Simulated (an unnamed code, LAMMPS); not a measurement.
# A ladder of settings on glassy 29TiO2-71Al2O3 (mol %) (137 atoms)

Aim: see how far forces, energy, pressure and gap of glassy 29TiO2-71Al2O3 (mol %) (137 atoms) move when the settings change, and what each change costs. A setting counts as converged where the r.m.s. difference of forces stays under 1 % of the r.m.s. force.

Program: the unnamed code. Level of theory: Kohn-Sham DFT, PBE, PAW (set soft_2), plane waves. Results are calculated unless marked as measured.

## Step 1: The structure

The cell holds 137 atoms: 9 Ti, 44 Al and 84 O. Its edges and angles: a = 11.331 Å, b = 11.331 Å, c = 11.331 Å, α = 90.0°, β = 90.0°, γ = 90.0°. 137 atoms (9 Ti, 44 Al, 84 O) placed at random at 3.12 g/cm³, melted at 4000 K for 10 ps at fixed volume with the Morse and Coulomb pair potential with partial charges (Pedone, Malavasi, Menziani, Cormack and Segre, J. Phys. Chem. B 110, 11780 (2006)). Quenched from 4000 K to 300 K at 100 K/ps and fixed volume, held 10 ps at zero pressure.

What the set-up can't give: The quench rate of 100 K/ps is many orders above laboratory rates, so the cell is likely richer in defects and strain than a real sample. The starting topology of bonds comes from the classical model, and needn't be the one that DFT or experiment would give. Only the Γ point is sampled in the main run, in a cell whose shortest periodic width is 11 Å.

## Step 2: Making the structure

A classical potential makes the cell.

This step: classical MD, Morse and Coulomb pair potential with partial charges (Pedone, Malavasi, Menziani, Cormack and Segre, J. Phys. Chem. B 110, 11780 (2006)) (LAMMPS 22 Jul 2025 - Update 4).

Input file in.lmp:

```
# melt-quench of Ti9Al44O84
units metal
atom_style charge
boundary p p p
region box block 0 11.6433 0 11.6433 0 11.6433
create_box 3 box
mass 1 47.8670   # Ti
mass 2 26.9815   # Al
mass 3 15.9990   # O
create_atoms 1 random 9 154481 NULL overlap 1.5 maxtry 2000
create_atoms 2 random 44 154488 NULL overlap 1.5 maxtry 2000
create_atoms 3 random 84 154495 NULL overlap 1.5 maxtry 2000
pair_style hybrid/overlay pedone 5.5 coul/long 8.0
pair_coeff * * coul/long
pair_coeff 1 3 pedone 0.024235 2.254703 2.708943 1   # Ti-O
pair_coeff 2 3 pedone 0.361581 1.900442 2.164818 0.9   # Al-O
pair_coeff 3 3 pedone 0.042395 1.379316 3.618701 22   # O-O
set type 1 charge 2.4
set type 2 charge 1.8
set type 3 charge -1.2
kspace_style pppm 1.0e-4
neigh_modify delay 0 every 1 check yes
thermo_style custom step time temp pe press density
thermo_modify norm yes
timestep 0.002
thermo 100
min_style cg
minimize 1e-4 1e-4 200 2000
reset_timestep 0
velocity all create 4000 154482 mom yes dist gaussian
fix lim all nve/limit 0.05
fix lan all langevin 4000 4000 0.2 154483 zero yes
thermo 500
run 1000 post no
# [... 7 lines left out ...]
fix md all nvt temp 4000 300 0.2
run 18500 post no
unfix md
thermo 1666
fix md all npt temp 300 300 0.2 iso 0 0 2
run 5000 post no
unfix md
write_dump all custom glass.dump id type xs ys zs modify sort id
```

Launch:

```
$ lmp -in in.lmp -log none -nocite
```

Numbers of over 12 decimals in the logs are rounded to 6 here.

The program printed:

```text
LAMMPS (22 Jul 2025 - Update 4)
Created orthogonal box = (0 0 0) to (11.6433 11.6433 11.6433)
Created 9 atoms
Created 44 atoms
Created 84 atoms
PPPM initialization ...
  G vector (1/distance) = 0.37625648
  grid = 12 12 12
  estimated relative force accuracy = 7.859375e-05
   Step          Time           Temp          PotEng         Press         Density
         0   0              0             -2.6549294      907082.73      3.1159603
        77   0.154          0             -13.812769     -26995.457      3.1159603
77 steps with 137 atoms
Minimization stats:
  Stopping criterion = energy tolerance
  Energy initial, next-to-last, final =
     -2.65492944108402  -13.8114241425686  -13.8127686097266
  Force two-norm initial, final = 367.52891 2.2906779
  Iterations, force evaluations = 77 95
   Step          Time           Temp          PotEng         Press         Density
[... 7 lines left out ...]
      2499   4.998          4342.9632     -13.311622      37000.122      3.1159603
      3332   6.664          4409.2088     -13.236618      61685.773      3.1159603
      4165   8.33           4489.4215     -13.251574      41598.477      3.1159603
      4998   9.996          3694.3772     -13.24109       23225.96       3.1159603
      5831   11.662         3831.4811     -13.213615      10870.31       3.1159603
[... 1 line left out ...]
5000 steps with 137 atoms
   Step          Time           Temp          PotEng         Press         Density
[... 12 lines left out ...]
18500 steps with 137 atoms
   Step          Time           Temp          PotEng         Press         Density
[... 1 line left out ...]
     24990   49.98          267.14832     -13.916418     -3923.3621      3.3743086
     26656   53.312         317.49036     -13.918893     -10065.832      3.3859321
     28322   56.644         307.87116     -13.915791      598.05057      3.39406
     29500   59             267.85404     -13.912858     -8927.0884      3.3811084
5000 steps with 137 atoms
```

## Step 3: Plane-wave single point

This run is the reference for what follows, at a cutoff of 420 eV.

Input file input.yaml:

```yaml
crystal:
  lattice:
    - [11.33062, 0.0, 0.0]
    - [0.0, 11.33062, 0.0]
    - [0.0, 0.0, 11.33062]
  atoms:
    - { symbol: Ti, position: [0.17107, 0.92915, 0.43017] }
    - { symbol: Ti, position: [0.82775, 0.66398, 0.03983] }
    - { symbol: Ti, position: [0.37312, 0.63028, 0.19924] }
    - { symbol: Ti, position: [0.22631, 0.96191, 0.09328] }
    - { symbol: Ti, position: [0.12655, 0.8974, 0.84465] }
    - { symbol: Ti, position: [0.9439, 0.03881, 0.63696] }
    - { symbol: Ti, position: [0.56061, 0.28162, 0.88627] }
    - { symbol: Ti, position: [0.89269, 0.59922, 0.33359] }
    - { symbol: Ti, position: [0.01922, 0.63494, 0.86387] }
    - { symbol: Al, position: [0.56906, 0.56757, 0.43521] }
    - { symbol: Al, position: [0.28665, 0.33543, 0.42642] }
    - { symbol: Al, position: [0.70373, 0.91852, 0.0632] }
    - { symbol: Al, position: [0.4903, 0.11952, 0.51142] }
    - { symbol: Al, position: [0.20627, 0.13998, 0.61403] }
    - { symbol: Al, position: [0.91982, 0.01371, 0.04707] }
    - { symbol: Al, position: [0.10907, 0.11348, 0.2705] }
    - { symbol: Al, position: [0.36267, 0.04883, 0.85192] }
    - { symbol: Al, position: [0.68814, 0.73842, 0.29301] }
    - { symbol: Al, position: [0.17645, 0.46291, 0.04394] }
    - { symbol: Al, position: [0.93803, 0.32588, 0.2276] }
    - { symbol: Al, position: [0.79762, 0.1637, 0.40465] }
    - { symbol: Al, position: [0.56541, 0.30409, 0.3449] }
    - { symbol: Al, position: [0.89397, 0.91357, 0.31602] }
    - { symbol: Al, position: [0.08513, 0.22915, 0.06598] }
    - { symbol: Al, position: [0.37694, 0.10039, 0.29136] }
    - { symbol: Al, position: [0.71637, 0.25615, 0.14495] }
    - { symbol: Al, position: [0.31535, 0.57345, 0.54368] }
    - { symbol: Al, position: [0.4712, 0.8581, 0.14853] }
    - { symbol: Al, position: [0.1104, 0.6922, 0.14591] }
    - { symbol: Al, position: [0.51173, 0.10875, 0.07073] }
    - { symbol: Al, position: [0.83106, 0.39671, 0.92526] }
    - { symbol: Al, position: [0.7524, 0.76921, 0.791] }
    [... 99 atom lines left out ...]
    - { symbol: O, position: [0.37905, 0.56803, 0.89798] }
    - { symbol: O, position: [0.81356, 0.07117, 0.72134] }
    - { symbol: O, position: [0.779, 0.01573, 0.34959] }
    - { symbol: O, position: [0.42615, 0.24229, 0.40026] }
    - { symbol: O, position: [0.62937, 0.82757, 0.41755] }
    - { symbol: O, position: [0.61568, 0.23868, 0.02465] }
kpoints:
  mp_grid: { grid: [1, 1, 1] }
hamiltonian:
  xc: pbe
scf:
  occupations: { method: fixed }
output:
  forces: true
  stress: true
  populations: true
  dos:
    method: { smearing: { sigma: 0.08 } }
    de: 0.1
    projected: { site_lists: { Al: [Al], O: [O], Ti: [Ti] } }
  eigenvalues: true
  write_density: true
  write_potential: true
  volumetric_format: npy
  elf: true
```

Launch:

```
$ dft run input.yaml --threads 8 --pin off --max-ram 15872MiB --backend cpu --events-out ev --progress --plain --runs-dir out
```

The program printed:

```text
Engine: dft, aarch64-unknown-linux-gnu
Pseudopotentials: kind: paw
Pseudopotential: Ti, paw, valence charge 12, recommended cutoff 420 eV (normal), Ti.paw
Pseudopotential: Al, paw, valence charge 3, recommended cutoff 420 eV (normal), Al.paw
Pseudopotential: O, paw, valence charge 6, recommended cutoff 420 eV (normal), O.paw
[... 5 lines on functional and potentials left out ...]
Crystal: 137 atoms, lattice volume = 1454.658 Å³
Basis set: ecut = 420 eV, 28425 PW (Γ), exchange–correlation on 160×160×160 points (8 copies of the dense FFT grid, shifted against one another)
Bands: 509, of which v1, the nominal top of the filled ones, is band 372 counted from 1 (371 counted from 0)
Symmetry: 1 space group operations
Space group: P1 (ITA 1), of the structure as read, at distance tolerance 1.1e-4 Å
k-points: 1
[... 7 lines on functional and potentials left out ...]
Initial density: superposition of atomic densities (neutral atoms: chi_scale 0, normalization atom), corrected by the library's trained network
Initial wavefunctions: pseudopotential atomic-orbital guess
Functional: x = pbe(κ = 0.804, μ = 0.219515), c = pbe(β = 0.066725)
SCF iter   1: F=—  HF=-93981.294749 eV  |F-HF|=—  |Δ(HF+E_count)|=         —  Δρ=3.82e-3  dr2=2.30e-1  ethr=1.77e-3  ⟨swp⟩=5.0  Hψ=1793  notcnv=0  defer=133
preconditioner: auto → Resta (q_TF=auto, 2.440 Å⁻¹)  ε∞=4.3  [insulator: Δε(μ)=2.472 eV  Ē_g=13.943 eV  n_scr=364 (ndim 8)  ℏωp=25.2 eV  f_vac=0.033  ε∞_Penn≈4.3]
SCF iter   2: F=—  HF=-93981.265350 eV  |F-HF|=—  |Δ(HF+E_count)|=   2.94e-2  Δρ=2.00e-3  dr2=4.83e-2  ethr=3.09e-5  ⟨swp⟩=3.0  Hψ=952  notcnv=0  defer=135
SCF iter   3: F=—  HF=-93981.266248 eV  |F-HF|=—  |Δ(HF+E_count)|=   8.98e-4  Δρ=1.04e-3  dr2=2.04e-2  ethr=6.49e-6  ⟨swp⟩=3.0  Hψ=751  notcnv=0  defer=135
SCF iter   4: F=—  HF=-93981.265960 eV  |F-HF|=—  |Δ(HF+E_count)|=   2.88e-4  Δρ=5.94e-4  dr2=6.65e-3  ethr=2.75e-6  ⟨swp⟩=3.0  Hψ=736  notcnv=0  defer=135
SCF iter   5: F=—  HF=-93981.265012 eV  |F-HF|=—  |Δ(HF+E_count)|=   9.47e-4  Δρ=1.98e-4  dr2=5.74e-4  ethr=8.94e-7  ⟨swp⟩=2.0  Hψ=735  notcnv=0  defer=135
SCF iter   6: F=—  HF=-93981.265070 eV  |F-HF|=—  |Δ(HF+E_count)|=   5.83e-5  Δρ=9.80e-5  dr2=1.44e-4  ethr=7.72e-8  ⟨swp⟩=2.0  Hψ=749  notcnv=0  defer=133
SCF iter   7: F=—  HF=-93981.265084 eV  |F-HF|=—  |Δ(HF+E_count)|=   1.31e-5  Δρ=4.59e-5  dr2=3.40e-5  ethr=1.94e-8  ⟨swp⟩=2.0  Hψ=748  notcnv=0  defer=133
SCF iter   8: F=—  HF=-93981.263028 eV  |F-HF|=—  |Δ(HF+E_count)|=   2.06e-3  Δρ=1.95e-5  dr2=5.86e-6  ethr=4.57e-9  ⟨swp⟩=2.0  Hψ=878  notcnv=0  defer=134
SCF iter   9: F=—  HF=-93981.263031 eV  |F-HF|=—  |Δ(HF+E_count)|=   3.14e-6  Δρ=1.01e-5  dr2=1.62e-6  ethr=7.88e-10  ⟨swp⟩=2.0  Hψ=748  notcnv=0  defer=134
SCF iter  10: F=—  HF=-93981.263031 eV  |F-HF|=—  |Δ(HF+E_count)|=   8.01e-7  Δρ=5.11e-6  dr2=4.42e-7  ethr=2.17e-10  ⟨swp⟩=2.0  Hψ=748  notcnv=0  defer=134
SCF iter  11: F=-93981.263032 eV  HF=-93981.263032 eV  |F-HF|=2.13e-8  |Δ(HF+E_count)|=   1.72e-7  Δρ=2.05e-6  dr2=6.37e-8  ethr=1.34e-11  ⟨swp⟩=18.0  Hψ=4565  notcnv=0
SCF 1 converged in 11 iterations: F = -93981.263032 eV  dr2 = 6.37e-8
  greatest PAW one-centre occupation: 0.999 electrons in one spin orbital (limit 2), on the Ti atom at site 5 (counted from 0), in its partial waves of l = 0
SCF converged after 11 iterations
Free energy (F): -93981.263032 eV
Harris-Foulkes:  -93981.263032 eV  (|F-HF|=2.13e-8)
Internal energy: -93981.263032 eV  (E = F + TS)
E sigma→0 (E₀):  -93981.263032 eV
Fermi energy:    6.396741 eV
--- Per-component energies (eV) ---
  E_band       = -2684.905771
  E_kinetic    = 18598.381578
  E_local      = -46699.305476  (includes V_loc(G=0)·N_el)
  E_nonlocal   = 4504.018626
  E_hartree    = 18040.115581
  E_xc         = -8936.210903
  E_vxc        = -10428.203627  (∫ρ·V_xc dr)
  E_paw        = -43316.920284  (= ΣΔE_a)
  E_vpaw       = -4740.236911  (= ΣTr[D̂ρ^β])
  E_aug_tail   = 0.212591  (compensation charges beyond the density's cutoff)
  E_ewald      = -36171.554744
  E_smearing   = -0.000000  (= −TS)
  E_closure    = 0.000000  (closes the sum)
  Σ components = -93981.263032   (vs F -93981.263032, Δ=0.00e0)
--- Forces (eV/Å), atoms counted from 1 ---
  atom   1  Ti     0.17807907     1.08728773    -0.66933618
  atom   2  Ti    -0.74623971     1.03316112     0.18612342
  atom   3  Ti    -0.12411416    -0.73305564     1.22604464
  atom   4  Ti    -1.32573252    -0.15134574    -1.37856721
  atom   5  Ti     0.54970020    -0.85882400     0.43153554
  atom   6  Ti     0.26992515    -0.03028152    -3.03758424
  atom   7  Ti     1.41276599    -0.05427789    -0.56056555
  atom   8  Ti    -1.55769562     0.03539783    -1.36020214
  atom   9  Ti     0.09553281     0.07630514     2.19553298
  atom  10  Al     3.11931358     1.15607890    -1.71099077
  atom  11  Al     1.73536498    -1.02746397    -1.11373223
  atom  12  Al    -0.70482196     1.47654194     2.91433175
  atom  13  Al     0.47577289    -0.04830149    -1.49707968
  atom  14  Al     0.28808595    -0.06280715     1.40289248
[...]
atom 136  O     -1.53806136     0.42379240    -0.25143061
  atom 137  O     -0.52938705    -0.36018441     1.04266173
  max |Σ_I F_I| component: 1.64e-4 eV/Å
--- Stress (GPa, compression-positive) ---
        9.465942      -0.981174      -0.519683
       -0.981170      10.953135       1.175917
       -0.519681       1.175917      12.135306
  P = ⅓ Tr σ = 10.8515 GPa (108.515 kbar)
--- Band table (eV) ---
  k-point 0: bands = ["-50.8456", "-50.5984", "-50.5161", "-50.3420", [... 493 levels ...], "16.4706", "16.5080", "16.5596", "16.6346", "16.6495", "16.7032", "16.7342", "16.7742", "16.7920", "16.8757", "16.9296", "16.9378"]
--- Löwdin populations: 137 sites ---
  site symbol       q [e]
     0     Ti     10.5635
     1     Ti     10.5999
     2     Ti     10.4986
[...]
136      O      6.6568
  spilling = 0.007051 (of n_electrons = 744.000000)
```

The job ended after 46 s (8 threads of Arm Neoverse N1, shared host; peak memory 2.2 GiB; 5.3 min of CPU time).

Numbers from this run:

```yaml
free_energy: -93981.2630 eV
free_energy_per_atom: -685.9946 eV/atom
scf_cycles: 11
pressure: 10.85 GPa
r_m_s_force_component: 1.056 eV/Å
longest_force: 4.418 eV/Å
fermi_energy: 6.397 eV
spacing_of_highest_filled_and_lowest_empty_level: 2.22 eV
spilling_of_the_projection: 0.007051
```

The r.m.s. force component of 1.1 eV/Å and the pressure of 11 GPa set the scale for the differences below.

## Step 4: K-mesh 2×2×2

A denser mesh tests the sampling of the Brillouin zone.

input.yaml, the sections that differ from step 3:

```yaml
kpoints:
  mp_grid: { grid: [2, 2, 2] }
output:
  forces: true
  stress: true
  populations: true
  dos:
    method: { smearing: { sigma: 0.1 } }
    de: 0.1
    projected: { site_lists: { Al: [Al], O: [O], Ti: [Ti] } }
  eigenvalues: true
# crystal, hamiltonian, scf: as in step 3
```

The program printed:

```text
[...]
Crystal: 137 atoms, lattice volume = 1454.658 Å³
Basis set: ecut = 420 eV, 28425 PW (Γ), exchange–correlation on 160×160×160 points (8 copies of the dense FFT grid, shifted against one another)
Bands: 509, of which v1, the nominal top of the filled ones, is band 372 counted from 1 (371 counted from 0)
Symmetry: 1 space group operations
[...]
k-points: 8
[...]
SCF iter   1: F=—  HF=-93981.387713 eV  |F-HF|=—  |Δ(HF+E_count)|=         —  Δρ=3.81e-3  dr2=2.27e-1  ethr=1.77e-3  ⟨swp⟩=5.0  Hψ=14345  notcnv=0  defer=1068
[...]
SCF iter  10: F=—  HF=-93981.356015 eV  |F-HF|=—  |Δ(HF+E_count)|=   7.77e-7  Δρ=5.03e-6  dr2=4.29e-7  ethr=2.13e-10  ⟨swp⟩=2.0  Hψ=5920  notcnv=0  defer=1064
SCF iter  11: F=-93981.356016 eV  HF=-93981.356016 eV  |F-HF|=2.18e-8  |Δ(HF+E_count)|=   1.68e-7  Δρ=2.02e-6  dr2=6.14e-8  ethr=1.34e-11  ⟨swp⟩=13.8  Hψ=26042  notcnv=0
SCF 1 converged in 11 iterations: F = -93981.356016 eV  dr2 = 6.14e-8
[...]
SCF converged after 11 iterations
Free energy (F): -93981.356016 eV
[...]
Internal energy: -93981.356016 eV  (E = F + TS)
E sigma→0 (E₀):  -93981.356016 eV
Fermi energy:    6.398197 eV
[...]
Σ components = -93981.356016   (vs F -93981.356016, Δ=0.00e0)
--- Forces (eV/Å), atoms counted from 1 ---
  atom   1  Ti     0.17381141     1.08415851    -0.67304056
  atom   2  Ti    -0.73926333     1.03685125     0.18722583
  atom   3  Ti    -0.12768444    -0.73828745     1.22440215
  atom   4  Ti    -1.33699853    -0.15891840    -1.36993213
[...]
atom 137  O     -0.52309254    -0.35842409     1.04063753
  max |Σ_I F_I| component: 1.62e-4 eV/Å
--- Stress (GPa, compression-positive) ---
        9.472694      -0.987412      -0.517557
       -0.987408      10.957526       1.174130
       -0.517555       1.174130      12.148447
  P = ⅓ Tr σ = 10.8596 GPa (108.596 kbar)
--- Band table (eV; the first three rows and the last of 8) ---
[...]
--- Löwdin populations: 137 sites ---
  site symbol       q [e]
     0     Ti     10.5626
     1     Ti     10.5995
     2     Ti     10.4975
[...]
136      O      6.6571
  spilling = 0.007050 (of n_electrons = 744.000000)
```

The job ended after 8 min (8 threads; peak memory 12 GiB).

The program notes that it cut back its work space to fit the memory limit.

Forces differ from the reference by 3.9 meV/Å r.m.s., 0.37 % of their size, within a tolerance of 1 %; the energy by -0.68 meV/atom. It took 8 min and 11 cycles; the reference's time can't be set against it, since the two runs asked for unlike analyses.

[end of part 1 of 4]

[Logs are printed without paths, hosts, clocks, repeated set-up lines and the standing remarks that a program may print on its own settings, such as how far it seeks lower states.]

[Hosts, paths, dates, database ids (printed as entryN), source tags and the programs' standing remarks are cut or masked in the printed files.]
